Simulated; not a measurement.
**SrTiO3 (I4/mcm): bands and screening cutoff converge together**

Aim: vary empty bands and screening cutoff apart and together in G0W0 on SrTiO3 (I4/mcm).

Method: G0W0 on PBE, plane waves, PAW; PAW set soft_1.

This is a report of a sequence of runs, with most program output left out.

### Step 1. Set-up

Symmetry: I4/mcm, No. 140, tetragonal system. Conventional cell: a = 5.511 Å, b = 5.511 Å, c = 7.796 Å, α = 90.00°, β = 90.00°, γ = 90.00°. Nearest to Sr lie 12 O at 2.73 to 2.78 Å. Ti has 6 O at 1.95 Å nearest. Nearest to O lie 2 Ti at 1.95 Å and 4 Sr at 2.76 Å. Nearest to O lie 2 Ti at 1.95 Å and 4 Sr at 2.73 to 2.78 Å. Farther neighbours and most contacts between anions are not listed.

The cell and positions come from the Crystallography Open Database and are kept as given unless a step says otherwise.

### Step 2. 95 empty bands, screening to 50 eV

G0W0 replaces the xc potential by the self-energy, built once from these orbitals. Only a window of levels is corrected, while the sums run over the empty bands that the input names. This step takes PAW set soft_1 files.

File input.yaml:

```yaml
crystal:
  lattice:
    - [-2.7555, 2.7555, 3.898]
    - [2.7555, -2.7555, 3.898]
    - [2.7555, 2.7555, -3.898]
  atoms:
    - { symbol: Sr, position: [0.75, 0.25, 0.5] }
    - { symbol: Sr, position: [0.25, 0.75, 0.5] }
    - { symbol: Ti, position: [0.0, 0.0, 0.0] }
    - { symbol: Ti, position: [0.5, 0.5, 0.0] }
    - { symbol: O, position: [0.25, 0.25, 0.0] }
    - { symbol: O, position: [0.75, 0.75, 0.0] }
    - { symbol: O, position: [0.7451, 0.2451, 0.9902] }
    - { symbol: O, position: [0.2451, 0.2549, 0.5] }
    - { symbol: O, position: [0.2549, 0.7549, 0.0098] }
    - { symbol: O, position: [0.7549, 0.7451, 0.5] }
kpoints:
  mp_grid: { grid: [4, 4, 4] }
hamiltonian:
  xc: pbe
  pseudopotentials: { kind: paw, paw: { folder: soft_1 } }
scf:
  occupations: { method: fixed }
gw:
  n_empty_bands: 95
  ecut_chi: 50
  qp_bands: [v3, c3]
  qp_kpoints: band_edges
  screening: { model: contour_deformation }
```

On the command line:

```sh
$ dft run input.yaml --threads 2 --pin off --max-ram 73728MiB --backend cuda --events-out ev --progress --plain --runs-dir out --devices 1 --max-vram 13GiB
```

Wall time 15 s (1 × NVIDIA H100 80GB HBM3 (shared by 6 runs) with 2 threads of AMD EPYC 7R13 (Zen 3), shared host); peak memory 1.2 GiB.

This step gave:

- bands summed: 135
- RPA ε∞ on this mesh (eigenvalues): 6.244, 6.244, 6.245
- plane waves in the screening matrix: 113
- q-points in the mesh: 64
- G0W0 gap on the mesh: 3.667 eV
- k of the valence top: 0, 0, 0
- k of the conduction bottom: 0, 0, 0
- starting gap on the mesh: 1.906 eV
- Z at the valence top: 0.7323
- Z at the conduction bottom: 0.7490
- least direct G0W0 gap on the computed points: 3.667 eV

The gap on the mesh goes from 1.91 eV to 3.67 eV, a correction of +1.76 eV. Between the two edge states, bare exchange in place of the xc potential would open the gap by 12.69 eV, and correlation takes back 10.93 eV.

### Step 3. 493 empty bands, screening to 50 eV

Changes to input.yaml since step 2:

```diff
@@ -24,3 +24,3 @@
 gw:
-  n_empty_bands: 95
+  n_empty_bands: 493
   ecut_chi: 50
```

Wall time 40 s (1 × NVIDIA H100 80GB HBM3 (shared by 6 runs) with 2 threads); peak memory 1.6 GiB.

This step gave:

| Quantity | Value |
| --- | --- |
| bands summed | 533 |
| RPA ε∞ on this mesh (eigenvalues) | 6.257, 6.257, 6.257 |
| plane waves in the screening matrix | 113 |
| G0W0 gap on the mesh | 3.580 eV |
| k of the valence top | 0, 0, 0 |
| k of the conduction bottom | 0, 0, 0 |
| starting gap on the mesh | 1.906 eV |
| least direct G0W0 gap on the computed points | 3.580 eV |

Against the run with 4×4×4 mesh, 95 empty bands, screening to 50 eV, PAW set soft_1 files, the gap moves by −0.09 eV.

### Step 4. 268 empty bands, screening to 100 eV

Bands and screening cutoff are moved together, since each hides the error of the other.

Changes to input.yaml since step 3:

```diff
@@ -24,4 +24,4 @@
 gw:
-  n_empty_bands: 493
-  ecut_chi: 50
+  n_empty_bands: 268
+  ecut_chi: 100
   qp_bands: [v3, c3]
```

The job ended after 23 s (1 × NVIDIA H100 80GB HBM3 (shared by 6 runs) with 2 threads; peak memory 1.4 GiB).

The G0W0 gap on the mesh is 3.453 eV.

### Step 5. 1396 empty bands, screening to 100 eV

Changes to input.yaml since step 4:

```diff
@@ -24,3 +24,3 @@
 gw:
-  n_empty_bands: 268
+  n_empty_bands: 1396
   ecut_chi: 100
```

Wall time 2.1 min (1 × NVIDIA H100 80GB HBM3 (shared by 6 runs) with 2 threads); peak memory 3.2 GiB; 3.3 min of CPU time.

The G0W0 gap on the mesh is 3.406 eV.

### Step 6. 95 empty bands, screening to 150 eV

Changes to input.yaml since step 5:

```diff
@@ -24,4 +24,4 @@
 gw:
-  n_empty_bands: 1396
-  ecut_chi: 100
+  n_empty_bands: 95
+  ecut_chi: 150
   qp_bands: [v3, c3]
```

Elapsed: 20 s, on 1 × NVIDIA H100 80GB HBM3 (shared by 6 runs) with 2 threads; peak memory 1.6 GiB.

The G0W0 gap on the mesh is 3.514 eV.

### Step 7. 493 empty bands, screening to 150 eV

Changes to input.yaml since step 6:

```diff
@@ -24,3 +24,3 @@
 gw:
-  n_empty_bands: 95
+  n_empty_bands: 493
   ecut_chi: 150
```

Elapsed: 50 s, on 1 × NVIDIA H100 80GB HBM3 (shared by 6 runs) with 2 threads; peak memory 2 GiB; 73 s of CPU time.

The G0W0 gap on the mesh is 3.459 eV.

### Step 8. 877 empty bands, screening to 220 eV

Changes to input.yaml since step 7:

```diff
@@ -24,4 +24,4 @@
 gw:
-  n_empty_bands: 493
-  ecut_chi: 150
+  n_empty_bands: 877
+  ecut_chi: 220
   qp_bands: [v3, c3]
```

It took 81 s on 1 × NVIDIA H100 80GB HBM3 (shared by 6 runs) with 2 threads; peak memory 3.4 GiB.

The G0W0 gap on the mesh is 3.505 eV.

### Step 9. 268 empty bands, screening to 300 eV

Changes to input.yaml since step 8:

```diff
@@ -24,4 +24,4 @@
 gw:
-  n_empty_bands: 877
-  ecut_chi: 220
+  n_empty_bands: 268
+  ecut_chi: 300
   qp_bands: [v3, c3]
```

Elapsed: 32 s, on 1 × NVIDIA H100 80GB HBM3 (shared by 6 runs) with 2 threads; peak memory 5.1 GiB.

The G0W0 gap on the mesh is 3.485 eV.

### Step 10. The grid

Start PBE, 4×4×4 mesh. Times are wall times on 1 × NVIDIA H100 80GB HBM3 (shared by 6 runs) with 2 threads of AMD EPYC 7R13 (Zen 3), shared host, good to a factor of about two.

| cutoff (eV) | plane waves at q = 0 | bands summed | gap (eV) | Σc valence (eV) | Σc conduction (eV) | time |
| --- | --- | --- | --- | --- | --- | --- |
| 50 | 113 | 135 | 3.667 | 5.08 | -5.85 | 15 s |
| 50 | 113 | 533 | 3.580 | 4.83 | -6.19 | 40 s |
| 100 | 283 | 308 | 3.453 | 4.85 | -6.29 | 23 s |
| 100 | 283 | 1436 | 3.406 | 4.68 | -6.51 | 2.1 min |
| 150 | 531 | 135 | 3.514 | 5.22 | -5.87 | 20 s |
| 150 | 531 | 533 | 3.459 | 4.66 | -6.48 | 50 s |
| 220 | 893 | 917 | 3.505 | 4.50 | -6.59 | 81 s |
| 300 | 1411 | 308 | 3.485 | 4.84 | -6.27 | 32 s |

### Step 11. Summary of results

| Property | Result |
| --- | --- |
| 135 bands, 50 eV | 3.667 eV |
| 533 bands, 50 eV | 3.580 eV |
| 308 bands, 100 eV | 3.453 eV |
| 1436 bands, 100 eV | 3.406 eV |
| 135 bands, 150 eV | 3.514 eV |
| 533 bands, 150 eV | 3.459 eV |
| 917 bands, 220 eV | 3.505 eV |
| 308 bands, 300 eV | 3.485 eV |
| mesh and start | 4×4×4, PBE |

**Reading.** At 50 eV, going from 135 to 533 bands moves the gap by −0.09 eV. At 100 eV, going from 308 to 1436 bands moves the gap by −0.05 eV. At 150 eV, going from 135 to 533 bands moves the gap by −0.05 eV. At 135 bands, raising the cutoff from 50 to 150 eV moves it by −0.15 eV. At 533 bands, raising the cutoff from 50 to 150 eV moves it by −0.12 eV. At 308 bands, raising the cutoff from 100 to 300 eV moves it by +0.03 eV. Gaps are over the mesh's points; an edge off the mesh would be missed. A low cutoff hides what high bands add, so a band series at one cutoff can look settled before the gap is. The many-body steps are scalar-relativistic: spin-orbit coupling is not in them.

[Paths, hosts, dates, memory and timing lines, banners, echoed tables and standing remarks are left out of the program output.]

[Logs are printed without paths, hosts, clocks, repeated set-up lines and the standing remarks that a program may print on its own settings, such as how far it seeks lower states.]

[Runs of the session that timed out or met a known fault of the program may be left out.]

[Cells called generated may have been cut or substituted from an entry of the Crystallography Open Database or the Materials Project.]

[Hosts, paths, dates, database ids (printed as entryN), source tags and the programs' standing remarks are cut or masked in the printed files.]
